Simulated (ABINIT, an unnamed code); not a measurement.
# SiC (Moissanite 3C): response to strain, field and displacements, part 3 of 4

How stiff is SiC (Moissanite 3C), and how do its ions respond?

ABINIT 10.8.3; DFT LDA, scalar-relativistic, plane waves, PseudoDojo norm-conserving pseudopotentials.

So far. Step 5 (Linear response at Γ): The acoustic modes at Γ come out as far as 0.4 cm⁻¹ from zero, where they should vanish, a small numerical error; the Born charges miss their sum rule by 4.0e-8 e, which is good. Step 6 (Zone-centre analysis): The rule moves no optical mode by more than 0.1 cm⁻¹.

**8. Cross-check with the unnamed code**

The same cell, potentials and cutoff go through another code, on another k mesh. Its k mesh is centred on Γ.

This step: DFT LDA, scalar-relativistic, plane waves, PseudoDojo norm-conserving pseudopotentials (unnamed code).

input.yaml

```yaml
crystal:
  lattice:
    - [0.0, 2.1628404194, 2.1628404194]
    - [2.1628404194, 0.0, 2.1628404194]
    - [2.1628404194, 2.1628404194, 0.0]
  atoms:
    - { symbol: Si, position: [0.0, 0.0, 0.0] }
    - { symbol: C, position: [0.25, 0.25, 0.25] }
kpoints:
  mp_grid: { grid: [12, 12, 12] }
hamiltonian:
  xc: lda
  pseudopotentials: { kind: nc, accuracy: standard }
scf:
  occupations: { method: fixed }
output:
  eigenvalues: true
basis:
  ecutwfc: 1006.821
phonons:
  method: dfpt
  dielectric: true
  rigid_motions: translations
```

The run is started by

```console
dft run input.yaml --threads 8 --pin off --max-ram 16384MiB --backend cpu --events-out ev --progress --plain --runs-dir out
```

Output:

```text
Warning: basis.ecutwfc = 1006.821 eV is below the records' recommended 1115.666836 eV, and the density's cutoff is lower with it unless basis.ecutrho_ratio is high enough to keep the records' density cutoff: compare with a run at a higher cutoff
Engine: dft, aarch64-unknown-linux-gnu
Pseudopotentials: kind: nc
Pseudopotential: Si, nc, valence charge 4, recommended cutoff 435.38218 eV (normal), Si.nc.paw (PseudoDojo's, or run here from an input of PseudoDojo's; its table is named by hamiltonian.pseudopotentials.accuracy)
Pseudopotential: C, nc, valence charge 4, recommended cutoff 1115.666836 eV (normal), C.nc.paw (PseudoDojo's, or run here from an input of PseudoDojo's; its table is named by hamiltonian.pseudopotentials.accuracy)
Functional definition: SPW92
  exchange = slater_x
  correlation = pw_c
Crystal: 2 atoms, lattice volume = 20.235 Å³
Basis set: ecut = 1006.821 eV, 1459 PW (Γ), exchange–correlation on 64×64×64 points (8 copies of the dense FFT grid, shifted against one another)
Bands: 8, of which v1, the nominal top of the filled ones, is band 4 counted from 1 (3 counted from 0)
Symmetry: 24 space group operations
k-points: 280 of 1728 (irreducible under 4 space group operations, time reversal used)
Non-local potential: Si, projectors of the file, l = 0: 2, l = 1: 2, l = 2: 2
Non-local potential: C, projectors of the file, l = 0: 2, l = 1: 2
Initial density: superposition of atomic densities (chi_scale 0.1, normalization cell, long waves kept (reshape's long-wave potential 0.00 eV rms))
Initial wavefunctions: pseudopotential atomic-orbital guess
Functional: x = slater, c = lda
SCF iter   1: F=—  HF=-282.454895 eV  |F-HF|=—  |Δ(HF+E_count)|=         —  Δρ=1.48e-1  dr2=5.29e0  ethr=3.10e-3  ⟨swp⟩=4.6  Hψ=16002  notcnv=0  defer=524
preconditioner: auto → none  [insulator: Δε(μ)=3.439 eV  Ē_g=14.919 eV  n_scr=0 (ndim 8)  ℏωp=23.3 eV  f_vac=0.000  ε∞_Penn≈3.4]
SCF iter   2: F=—  HF=-280.834150 eV  |F-HF|=—  |Δ(HF+E_count)|=    1.62e0  Δρ=5.07e-2  dr2=3.33e-1  ethr=3.10e-3  ⟨swp⟩=3.1  Hψ=7331  notcnv=0  defer=526
SCF iter   3: F=—  HF=-280.740186 eV  |F-HF|=—  |Δ(HF+E_count)|=   9.40e-2  Δρ=1.93e-2  dr2=3.80e-2  ethr=3.10e-3  ⟨swp⟩=2.6  Hψ=4246  notcnv=0  defer=529
SCF iter   4: F=—  HF=-280.731170 eV  |F-HF|=—  |Δ(HF+E_count)|=   9.02e-3  Δρ=1.08e-3  dr2=1.14e-4  ethr=4.75e-4  ⟨swp⟩=2.0  Hψ=2665  notcnv=0  defer=539
SCF iter   5: F=—  HF=-280.731214 eV  |F-HF|=—  |Δ(HF+E_count)|=   4.43e-5  Δρ=1.72e-4  dr2=2.35e-6  ethr=1.42e-6  ⟨swp⟩=2.1  Hψ=3565  notcnv=0  defer=546
SCF iter   6: F=—  HF=-280.731215 eV  |F-HF|=—  |Δ(HF+E_count)|=   6.75e-7  Δρ=2.28e-5  dr2=5.47e-8  ethr=2.93e-8  ⟨swp⟩=2.0  Hψ=3140  notcnv=0  defer=10
SCF iter   7: F=—  HF=-280.731215 eV  |F-HF|=—  |Δ(HF+E_count)|=   1.39e-7  Δρ=2.19e-6  dr2=3.49e-10  ethr=6.84e-10  ⟨swp⟩=1.9  Hψ=3057  notcnv=0
SCF iter   8: F=-280.731215 eV  HF=-280.731215 eV  |F-HF|=1.71e-12  |Δ(HF+E_count)|=  8.87e-11  Δρ=1.50e-7  dr2=2.57e-12  ethr=1.25e-12  ⟨swp⟩=7.2  Hψ=13806  notcnv=0
SCF 1 converged in 8 iterations: F = -280.731215 eV  dr2 = 2.57e-12
NSCF: frozen V_eff on 1 k-points
DFPT response loops at Γ: preconditioner auto → none (the input reference at scf.mixing.eps_inf says where Resta's filter doesn't serve); β = 0.50; Broyden in place of MSR1
── the response to a field inside a basis, on 12×12×12 k-points: an SCF that follows is theirs, and a resumed run solves both again ──
Bands: 5, of which v1, the nominal top of the filled ones, is band 4 counted from 1 (3 counted from 0)
k-points: 182 of 1728 (irreducible under 6 space group operations, time reversal used)
Initial density: handed on by an earlier stage of this run
Initial wavefunctions: pseudopotential atomic-orbital guess (no wavefunctions were taken with the density)
Eigensolver: Dense (182 Hₖ)
SCF iter   1: F=—  HF=-280.732210 eV  |F-HF|=—  |Δ(HF+E_count)|=         —  Δρ=3.28e-4  dr2=1.78e-6  ethr=1.00e-1
preconditioner: auto → none  [insulator: Δε(μ)=1.473 eV  Ē_g=10.739 eV  n_scr=0 (ndim 8)  ℏωp=23.3 eV  f_vac=0.000  ε∞_Penn≈5.7]
SCF iter   2: F=—  HF=-280.732211 eV  |F-HF|=—  |Δ(HF+E_count)|=   1.33e-6  Δρ=1.66e-4  dr2=3.91e-7  ethr=2.23e-8
SCF iter   3: F=-280.732212 eV  HF=-280.732212 eV  |F-HF|=1.39e-8  |Δ(HF+E_count)|=   4.91e-7  Δρ=4.01e-5  dr2=6.73e-8  ethr=4.89e-9
SCF 1 converged in 3 iterations: F = -280.732212 eV  dr2 = 6.73e-8
DFPT response loops at Γ: mixed as the last ones told, above
SCF converged after 8 iterations
Free energy (F): -280.731215 eV
Harris-Foulkes:  -280.731215 eV  (|F-HF|=1.71e-12)
Internal energy: -280.731215 eV  (E = F + TS)
E sigma→0 (E₀):  -280.731215 eV
Fermi energy:    9.534293 eV
--- Per-component energies (eV) ---
  E_band       = 28.858810
  E_kinetic    = 162.495155
  E_local      = -92.272995  (includes V_loc(G=0)·N_el)
  E_nonlocal   = 8.012068
  E_hartree    = 31.218101
  E_xc         = -103.272012
  E_vxc        = -111.811605  (∫ρ·V_xc dr)
  E_ewald      = -286.911531
  E_smearing   = -0.000000  (= −TS)
  E_closure    = 0.000000  (closes the sum)
  Σ components = -280.731215   (vs F -280.731215, Δ=0.00e0)
--- Band table (eV; the first three rows and the last of 280) ---
  k-point 0: bands = ["-5.9664", "9.5343", "9.5343", "9.5343", "16.0848", "16.8919", "16.8919", "16.8919"]
  k-point 1: bands = ["-5.8278", "8.8131", "9.4381", "9.4381", "16.2627", "17.0691", "17.0691", "17.0851"]
  k-point 2: bands = ["-5.4158", "7.1640", "9.2004", "9.2004", "16.0428", "17.4117", "17.4117", "18.0270"]
  k-point 279: bands = ["-0.5042", "2.4590", "4.4111", "4.7350", "14.7190", "19.0914", "19.1136", "19.2802"]
--- Phonons (Γ-DFPT): 2 representative perturbations + reference, on 280 of 1728 k-points (Σ response iterations 6) ---
  k mesh reduced under 4 symmetry operations, with k and −k counted as one. Each operation leaves every solved perturbation unchanged. A smaller set is not considered because the run solves the response to a homogeneous field
  ASR residual: 1.003e-4 → 0.000e0 eV/Å²; symmetrization residual: 5.539e-10 eV/Å²
  ASR residual per site (eV/Å²): 4.52e-6 1.00e-4
  Γ frequencies (cm⁻¹): 0.00 0.00 0.00 798.01 798.01 798.01
  ε∞ (high-frequency dielectric tensor):
        6.869523    -0.000000    -0.000000
       -0.000000     6.869523     0.000000
       -0.000000     0.000000     6.869523
  ε⁰ (static dielectric tensor: ions relaxed, cell fixed):
       10.233272     0.000000    -0.000000
        0.000000    10.233272     0.000000
       -0.000000     0.000000    10.233272
  ε⁰ − ε∞ (ionic part):
        3.363748     0.000000    -0.000000
        0.000000     3.363748     0.000000
       -0.000000     0.000000     3.363748
  softest optical mode at Γ: 798.01 cm⁻¹; the repairs (sum rule, projections) moved no ω² at Γ by more than (1.51 cm⁻¹)²
  Born effective charges Z* (e; rows j = field, columns β = displacement):
    site 0:
         2.72230    0.00000    0.00000
         0.00000    2.72230    0.00000
        -0.00000    0.00000    2.72230
    site 1:
        -2.72230   -0.00000   -0.00000
        -0.00000   -2.72230   -0.00000
         0.00000   -0.00000   -2.72230
  Z* charge neutrality: 2.354e-4 e pre-enforcement
  solved inside a basis spanned on kpoints, on 12×12×12 k-points, its susceptibility summed on 16×16×16: ε∞ is read to err by 1.9e-2, Z* by 8.8e-3 e (field_mesh: kpoints solves on kpoints); Z* is corrected for what the basis lacks
  optical modes at Γ without the LO–TO term, one row a degenerate level:
      ω (cm⁻¹)  modes    IR ((D/Å)²/amu)
        798.01      3            60.9681
  optical modes at Γ + LO–TO along q̂ = [1.0000, 0.0000, 0.0000]:
      ω (cm⁻¹)  modes    IR ((D/Å)²/amu)
        798.01      2            40.6454
        973.98      1            20.3227
  optical modes at Γ + LO–TO along q̂ = [0.0000, 1.0000, 0.0000]:
      ω (cm⁻¹)  modes    IR ((D/Å)²/amu)
        798.01      2            40.6454
        973.98      1            20.3227
  optical modes at Γ + LO–TO along q̂ = [0.0000, 0.0000, 1.0000]:
      ω (cm⁻¹)  modes    IR ((D/Å)²/amu)
        798.01      2            40.6454
        973.98      1            20.3227
```

The job ended after 20 s (8 threads of Arm Neoverse N1, shared host; peak memory 0.75 GiB; 2.4 min of CPU time).

Numbers from this step:

```
sum-rule residual before enforcement     : 1.00e-4 eV/Å²
miss of the charge sum rule              : 2.35e-4 e
estimated error of the dielectric tensor : 0.01930
estimated error of the Born charges      : 0.008779 e
mean high-frequency dielectric constant  : 6.870
```

Transverse modes. Lines of the infrared spectrum (strongest = 100):

```csv
position (cm⁻¹),label,"IR intensity ((D/Å)²/amu), degenerate modes summed, relative"
798,T2,100
```

**9. Side by side: ABINIT PseudoDojo and the unnamed code, PseudoDojo**

Worked out from the results:

```
root-mean-square difference : 0.02 cm⁻¹
largest difference          : 0.02 cm⁻¹
```

Frequencies side by side, by row:

```csv
q (reciprocal lattice),mode,ABINIT PseudoDojo (cm⁻¹),"unnamed code, PseudoDojo (cm⁻¹)"
0 0 0,1,0,0
0 0 0,2,0,0
0 0 0,3,0,0
0 0 0,4,798,798
0 0 0,5,798,798
0 0 0,6,798,798
```

The two runs side by side. Further quantities:

```csv
quantity,ABINIT PseudoDojo,"unnamed code, PseudoDojo"
mean ε∞,6.87,6.869
"largest Born charge in size (e; the first before, the second after the charge sum rule)",2.722,2.722
summed IR intensity ((D/Å)²/amu),60.97,60.97
```

At the zone centre the largest difference (acoustic modes at Γ apart) is 0.003 % of the highest mode.

[end of part 3 of 4]

[Host names and launcher messages were left out of these logs when they were recorded.]

[Logs are printed without paths, hosts, clocks, repeated set-up lines and the standing remarks that a program may print on its own settings, such as how far it seeks lower states.]

[Hosts, paths, dates, database ids (printed as entryN), source tags and the programs' standing remarks are cut or masked in the printed files.]
